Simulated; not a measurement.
## Cost against accuracy in the optics of In2Te3 (model structure)

Aim: to see which settings the spectrum of In2Te3 (model structure) depends on, and what each costs. The cell was made here by substitution or stacking, whether or not such a phase is known.

Main program and level: unnamed code; DFT, PBE, plane-wave PAW, default files, scalar-relativistic, independent-particle optical response without local fields.

**1. Set-up**

The cell holds 5 atoms: 3 Te and 2 In. Cell: a = 4.276 Å, b = 4.275 Å, c = 37.534 Å, α = 90.0°, β = 90.0°, γ = 60.0°. All Se replaced by Te in a single layer of In2Se3. Vacuum lies along c. The height across the vacuum is the one that the program set for its solve, not the one typed.

**2. Relaxation**

Spectra hang on bond lengths, so the cell is first brought to its minimum.

This step: DFT, PBE, plane-wave PAW, default files, scalar-relativistic, relaxation.

File input.yaml:

```yaml
crystal:
  lattice:
    - [4.27569559, 0.0, 0.0]
    - [2.13584183, 3.70369604, 0.0]
    - [0.0, 0.0, 22.38511104]
  atoms:
    - { symbol: Te, position: [0.6664557, 0.66659413, 0.65338251] }
    - { symbol: Te, position: [0.99876171, 0.99970016, 0.34661749] }
    - { symbol: Te, position: [0.33260871, 0.33314714, 0.5] }
    - { symbol: In, position: [0.0, 0.0, 0.58986681] }
    - { symbol: In, position: [0.66521741, 0.66629429, 0.41013319] }
  periodic: [true, true, false]
kpoints:
  mp_grid: { grid: [7, 7, 1] }
scf:
  occupations: { method: fermi_dirac, width: 0.05 }
hamiltonian:
  xc: pbe
  pseudopotentials: { kind: paw }
output:
  forces: true
  stress: true
relax:
  f_tol: 0.02
  max_steps: 50
  cell: {}
```

Command:

```sh
$ dft run input.yaml --threads 4 --pin off --max-ram 8192MiB --backend cpu --events-out ev --progress --plain --runs-dir out
```

Numbers of over 12 decimals in the logs are rounded to 6 here.

The log of the run:

```text
[...]
cell:  # Å, volume = 590.9524 Å³
    - [4.263618, 0.000516966, 0]
    - [2.130257, 3.693009, 0]
    - [0, 0, 37.533938]
  atoms:
    - { symbol: Te, position: [0.666023, 0.666502, 0.392844] }
    - { symbol: Te, position: [0.999194, 0.999792, 0.203553] }
    - { symbol: Te, position: [0.332609, 0.333147, 0.298198] }
    - { symbol: In, position: [-0.000588541, -0.000139245, 0.351753] }
    - { symbol: In, position: [0.665806, 0.666434, 0.244643] }
[key lines of the parts left out:]
SCF converged after 6 iterations
Free energy (F): -32136.730471 eV
Fermi energy:    -5.405235 eV
P = ½ c Tr σ = -0.0282 N/m
```

Elapsed: 13 s, on 4 threads of AMD EPYC 9R45, shared host; peak memory 1.4 GiB; 51 s of CPU time.

With the open boundary the program solves in a cell lengthened to 37.5 Å along the normal; volumes below are of that cell.

Step by step:

```csv
step,energy less that of the first step (eV),largest force component (eV/Å),volume (Å³)
1,0.0000,0.5410,594.38
2,-0.0344,0.3340,594.20
3,-0.0599,0.0138,593.18
4,-0.0604,0.0141,590.95
5*,-0.0602,0.0141,590.95
```

Relaxation steps marked * repeat the geometry before them on a plane-wave basis chosen anew for their cell, so energy and pressure can jump there.

Forces are held to the 2 operations that the run works with; a distortion that breaks them can't arise in this run.

| cell as run | before | after | change |
| --- | --- | --- | --- |
| a (Å) | 4.276 | 4.264 | -0.3 % |
| b (Å) | 4.275 | 4.263 | -0.3 % |
| γ (°) | 60.03 | 60.02 | -0.0 % |

The atoms that moved most (Å, along periodic axes as changes of fractional coordinates times the final cell, across vacuum about the mean position):

| atom | dx | dy | dz | length |
| --- | --- | --- | --- | --- |
| Te2 | 0.002 | 0.000 | -0.119 | 0.119 |
| Te1 | -0.002 | 0.000 | 0.119 | 0.119 |

Final coordinates:

```xyz
5
Lattice="4.2636 0.0005 0.0000 2.1303 3.6930 0.0000 0.0000 0.0000 37.5339" Properties=species:S:1:pos:R:3
Te    4.2595    2.4617   14.7450
Te    6.3900    3.6928    7.6401
Te    2.1278    1.2305   11.1926
In   -0.0028   -0.0005   13.2027
In    4.2584    2.4615    9.1824
```

The relaxation ends with a largest force component of 0.014 eV/Å.

**3. Spectrum**

With the density converged, the vertical transitions are summed over the zone.

This step: DFT, PBE, plane-wave PAW, default files, scalar-relativistic, independent-particle optical response without local fields.

File input.yaml:

```yaml
crystal:
  lattice:
    - [4.2636182864, 0.0005169656, 0.0]
    - [2.1302566506, 3.6930094553, 0.0]
    - [0.0, 0.0, 22.1]
  atoms:
    - { symbol: Te, position: [0.6660229495, 0.6665018708, 0.6607427889] }
    - { symbol: Te, position: [0.9991944625, 0.9997924172, 0.3392572111] }
    - { symbol: Te, position: [0.332608706, 0.333147144, 0.5] }
    - { symbol: In, position: [-0.0005885407, -0.0001392448, 0.5909560733] }
    - { symbol: In, position: [0.6658059527, 0.6664335328, 0.4090439267] }
kpoints:
  mp_grid: { grid: [10, 10, 1] }
scf:
  occupations: { method: fermi_dirac, width: 0.05 }
hamiltonian:
  xc: pbe
  pseudopotentials: { kind: paw }
output:
  optics:
    e_range: [0, 20]
    de: 0.05
    sigma: 0.1
    drude_damping: 0.1
    nscf_kmesh: { grid: [14, 14, 1] }
    bands: { spectra_wanted_up_to: 20 }
```

The log of the run:

```text
[...]
Crystal: 5 atoms, lattice volume = 347.953 Å³
Basis set: ecut = 420 eV, 6759 PW (Γ)
Bands: 45, of which v1, the nominal top of the filled ones, is band 37 counted from 1 (36 counted from 0)
[...]
k-points: 52 of 100
[...]
SCF 1 converged in 10 iterations: F = -32136.725571 eV  dr2 = 4.39e-12
[...]
SCF converged after 10 iterations
Free energy (F): -32136.725571 eV
[...]
Fermi energy:    0.759447 eV
[...]
(head of the table of spectra)
# intraband_term = drude
# n_periodic_directions = 2
# eps1_interband_at_0(xx yy zz xy xz yz) = 43.204606 43.067927 10.546982 0.225414 -0.036105 -0.010920
# eps1_interband_at_0_completed(xx yy zz) = 43.241330 43.104651 10.583677
# k_sum = mesh_cells
# eps2_relative_error = 0.0005
# drude_weight_relative_error = 0.0017
# eps1_interband_at_0_relative_error = 0.0131
# f_sum_interband_n_eff(xx yy zz) = 49.403400 49.402101 50.266178
# f_sum_interband_n_eff_momentum_only(xx yy zz) = 26.104254 26.102650 26.767060
# fermi_ev = 0.750068
# fermi_mp_grid = 14 14 1
# fermi_mp_shift = 0 0 0
# occupation_method = fermi_dirac
# smearing_width_ev = 5e-2
# drude_damping_ev = 1e-1
# drude_plasma_energy_squared_ev2(xx yy zz xy xz yz) = 3.311787 3.310838 0.000000 0.002245 0.000000 0.000000
# drude_plasma_energy_ev(xx yy zz) = 1.819832 1.819571 0.000000
# f_sum_intraband_n_eff(xx yy zz) = 0.835735 0.835495 0.000000
# f_sum_n_eff(xx yy zz) = 50.239135 50.237596 50.266178 of n_electrons = 74.000000
```

It took 3.9 min on 4 threads; peak memory 5 GiB; 11 min of CPU time.

Read-outs, printed or worked out from the files:

```
strongest absorbance peak                           : 3.595 eV
peak absorbance                                     : 26.32 %
bands summed                                        : 167
spectra valid up to                                 : 28.43 eV
program's estimate of the k-sum error in Im epsilon : 0.05 %
electrons in the f-sum                              : 50.24
```

The absorbance of the free sheet, E ∥ x or y has structure finer than the step of the table below, so its rows give means over 0.5 eV, whole bins alone (the curve runs from 0.3 to 20 eV). Peaks (eV: height): 2.40: 22.9, 2.90: 22.7, 3.60: 26.3, 4.50: 22.5, 6.60: 17.7, 18.20: 4.65.

The absorbance of the free sheet, E ∥ x or y by photon energy; means over each step:

```
photon energy (eV)  absorbance of the free sheet, E ∥ x or y (%)
               1.0                                          2.36
               1.5                                          5.43
               2.0                                          14.5
               2.5                                          19.2
               3.0                                          18.6
               3.5                                          20.7
               4.0                                          16.4
               4.5                                          19.1
               5.0                                          18.3
               5.5                                          11.8
               6.0                                          13.6
               6.5                                          16.6
               7.0                                          13.0
               7.5                                          10.6
               8.0                                          8.34
               8.5                                          7.74
               9.0                                          7.20
               9.5                                          6.49
              10.0                                          5.49
              10.5                                          6.19
              11.0                                          5.35
              11.5                                          4.54
              12.0                                          4.01
              12.5                                          3.41
              13.0                                          3.14
              13.5                                          2.52
              14.0                                          2.35
              14.5                                          2.48
              15.0                                          2.38
              15.5                                          2.28
              16.0                                          2.18
              16.5                                          1.87
              17.0                                          1.78
              17.5                                          2.32
              18.0                                          3.48
              18.5                                          4.14
              19.0                                          3.44
              19.5                                          2.96
```

**4. Open boundary along the normal**

Images of the sheet along the normal can still act on each other, so their distance or their coupling is changed.

input.yaml: that of step 3 with these lines changed.

```diff
@@ -11,2 +11,3 @@
     - { symbol: In, position: [0.6658059527, 0.6664335328, 0.4090439267] }
+  periodic: [true, true, false]
 kpoints:
```

The log of the run:

```text
[...]
Crystal: 5 atoms, lattice volume = 598.442 Å³
Basis set: ecut = 420 eV, 11641 PW (Γ)
Bands: 45, of which v1, the nominal top of the filled ones, is band 37 counted from 1 (36 counted from 0)
[...]
k-points: 52 of 100
[...]
SCF 1 converged in 11 iterations: F = -32136.725613 eV  dr2 = 6.26e-13
[...]
SCF converged after 11 iterations
Free energy (F): -32136.725613 eV
[...]
Fermi energy:    -5.381300 eV
[...]
(head of the table of spectra)
# intraband_term = drude
# n_periodic_directions = 2
[...]
# eps1_interband_at_0_completed(xx yy zz) = 25.558064 25.479389 6.572185
# k_sum = mesh_cells
# eps2_relative_error = 0.0005
# drude_weight_relative_error = 0.0017
# eps1_interband_at_0_relative_error = 0.0132
# f_sum_interband_n_eff(xx yy zz) = 53.064971 53.064809 53.970486
# f_sum_interband_n_eff_momentum_only(xx yy zz) = 26.777649 26.776283 27.432962
# fermi_ev = -5.390667
# fermi_mp_grid = 14 14 1
# fermi_mp_shift = 0 0 0
# occupation_method = fermi_dirac
# smearing_width_ev = 5e-2
# drude_damping_ev = 1e-1
[...]
# drude_plasma_energy_ev(xx yy zz) = 1.387647 1.387463 0.000000
# f_sum_intraband_n_eff(xx yy zz) = 0.835729 0.835509 0.000000
# f_sum_n_eff(xx yy zz) = 53.900700 53.900318 53.970486 of n_electrons = 74.000000
```

The job ended after 14 min (4 threads; peak memory 6.2 GiB; 43 min of CPU time).

Read-outs, printed or worked out from the files:

```
bands summed           : 227
spectra valid up to    : 29.96 eV
electrons in the f-sum : 53.90
```

The absorbance of the free sheet has structure finer than the step of the table below, so its rows give means over 0.5 eV, whole bins alone (the curve runs from 0.3 to 20 eV). Peaks (eV: height): base run 2.40: 22.9, 2.90: 22.7, 3.60: 26.3, 4.50: 22.5, 6.60: 17.7, 18.20: 4.65; open boundary along the normal 2.40: 22.9, 2.90: 22.7, 3.60: 26.3, 4.50: 22.5, 6.55: 17.4, 18.20: 4.72.

The runs together. Absorbance of the free sheet against photon energy; means over each step:

```
photon energy (eV)  base run (%)  open boundary along the normal (%)
               1.0          2.36                                2.36
               1.5          5.43                                5.43
               2.0          14.5                                14.5
               2.5          19.2                                19.2
               3.0          18.6                                18.6
               3.5          20.7                                20.7
               4.0          16.4                                16.4
               4.5          19.1                                19.1
               5.0          18.3                                18.2
               5.5          11.8                                11.8
               6.0          13.6                                13.6
               6.5          16.6                                16.6
               7.0          13.0                                13.0
               7.5          10.6                                10.5
               8.0          8.34                                8.58
               8.5          7.74                                7.55
               9.0          7.20                                7.25
               9.5          6.49                                6.50
              10.0          5.49                                5.57
              10.5          6.19                                5.97
              11.0          5.35                                5.44
              11.5          4.54                                4.54
              12.0          4.01                                4.07
              12.5          3.41                                3.42
              13.0          3.14                                3.11
              13.5          2.52                                2.51
              14.0          2.35                                2.32
              14.5          2.48                                2.57
              15.0          2.38                                2.28
              15.5          2.28                                2.25
              16.0          2.18                                2.24
              16.5          1.87                                1.92
              17.0          1.78                                1.76
              17.5          2.32                                2.31
              18.0          3.48                                3.52
              18.5          4.14                                4.08
              19.0          3.44                                3.41
              19.5          2.96                                2.95
```

The strongest peak stays at 3.59 eV, at 3.5 times the base run's time.

**5. Functional PBEsol**

Another local or semilocal functional on the same cell shows how much of the result is the choice of functional.

This step: DFT, PBEsol, plane-wave PAW, default files, scalar-relativistic, independent-particle optical response without local fields.

input.yaml: that of step 4 with these lines changed.

```diff
@@ -11,3 +11,2 @@
     - { symbol: In, position: [0.6658059527, 0.6664335328, 0.4090439267] }
-  periodic: [true, true, false]
 kpoints:
@@ -17,3 +16,3 @@
 hamiltonian:
-  xc: pbe
+  xc: pbesol
   pseudopotentials: { kind: paw }
```

The log of the run:

```text
[...]
Crystal: 5 atoms, lattice volume = 347.953 Å³
Basis set: ecut = 420 eV, 6759 PW (Γ)
Bands: 45, of which v1, the nominal top of the filled ones, is band 37 counted from 1 (36 counted from 0)
[...]
k-points: 52 of 100
[...]
SCF 1 converged in 10 iterations: F = -31756.292629 eV  dr2 = 3.42e-12
[...]
SCF converged after 10 iterations
Free energy (F): -31756.292629 eV
[...]
Fermi energy:    0.673679 eV
[...]
(head of the table of spectra)
# intraband_term = drude
# n_periodic_directions = 2
[...]
# eps1_interband_at_0_completed(xx yy zz) = 47.138119 46.996624 10.844933
# k_sum = mesh_cells
# eps2_relative_error = 0.0005
# drude_weight_relative_error = 0.0017
# eps1_interband_at_0_relative_error = 0.0126
# f_sum_interband_n_eff(xx yy zz) = 49.190650 49.189325 50.107321
# f_sum_interband_n_eff_momentum_only(xx yy zz) = 26.037093 26.035733 26.759042
# fermi_ev = 0.660822
# fermi_mp_grid = 14 14 1
# fermi_mp_shift = 0 0 0
# occupation_method = fermi_dirac
# smearing_width_ev = 5e-2
# drude_damping_ev = 1e-1
[...]
# drude_plasma_energy_ev(xx yy zz) = 1.894854 1.894624 0.000000
# f_sum_intraband_n_eff(xx yy zz) = 0.906061 0.905841 0.000000
# f_sum_n_eff(xx yy zz) = 50.096711 50.095166 50.107321 of n_electrons = 74.000000
```

The job ended after 3.9 min (4 threads; peak memory 5 GiB; 11 min of CPU time).

Numbers from this step:

```
strongest absorbance peak : 3.515 eV
peak absorbance           : 25.56 %
bands summed              : 166
spectra valid up to       : 28.28 eV
electrons in the f-sum    : 50.10
```

The absorbance of the free sheet has structure finer than the step of the table below, so its rows give means over 0.5 eV, whole bins alone (the curve runs from 0.3 to 20 eV). Peaks (eV: height): base run 2.40: 22.9, 2.90: 22.7, 3.60: 26.3, 4.50: 22.5, 6.60: 17.7, 18.20: 4.65; functional PBEsol 2.40: 22.9, 2.85: 23.2, 3.50: 25.5, 4.45: 22.2, 6.55: 18.0, 18.10: 4.69.

The runs together. Absorbance of the free sheet against photon energy; means over each step:

```csv
photon energy (eV),base run (%),functional PBEsol (%)
1.0,2.36,2.54
1.5,5.43,5.76
2.0,14.5,14.9
2.5,19.2,19.4
3.0,18.6,18.6
3.5,20.7,21.6
4.0,16.4,15.8
4.5,19.1,19.2
5.0,18.3,17.9
5.5,11.8,11.4
6.0,13.6,14.4
6.5,16.6,16.4
7.0,13.0,12.4
7.5,10.6,10.2
8.0,8.34,8.21
8.5,7.74,7.63
9.0,7.20,7.04
9.5,6.49,6.33
10.0,5.49,5.36
10.5,6.19,6.01
11.0,5.35,5.30
11.5,4.54,4.49
12.0,4.01,3.94
12.5,3.41,3.30
13.0,3.14,3.11
13.5,2.52,2.49
14.0,2.35,2.34
14.5,2.48,2.42
15.0,2.38,2.39
15.5,2.28,2.27
16.0,2.18,2.19
16.5,1.87,1.76
17.0,1.78,1.81
17.5,2.32,2.58
18.0,3.48,3.92
18.5,4.14,4.00
19.0,3.44,3.32
19.5,2.96,2.88
```

The strongest peak goes from 3.59 to 3.51 eV, at about the same cost.

(Part 1 of 2 ends here.)

[Logs are printed without paths, hosts, clocks, repeated set-up lines and the standing remarks that a program may print on its own settings, such as how far it seeks lower states.]

[Hosts, paths, dates, database ids (printed as entryN), source tags and the programs' standing remarks are cut or masked in the printed files.]
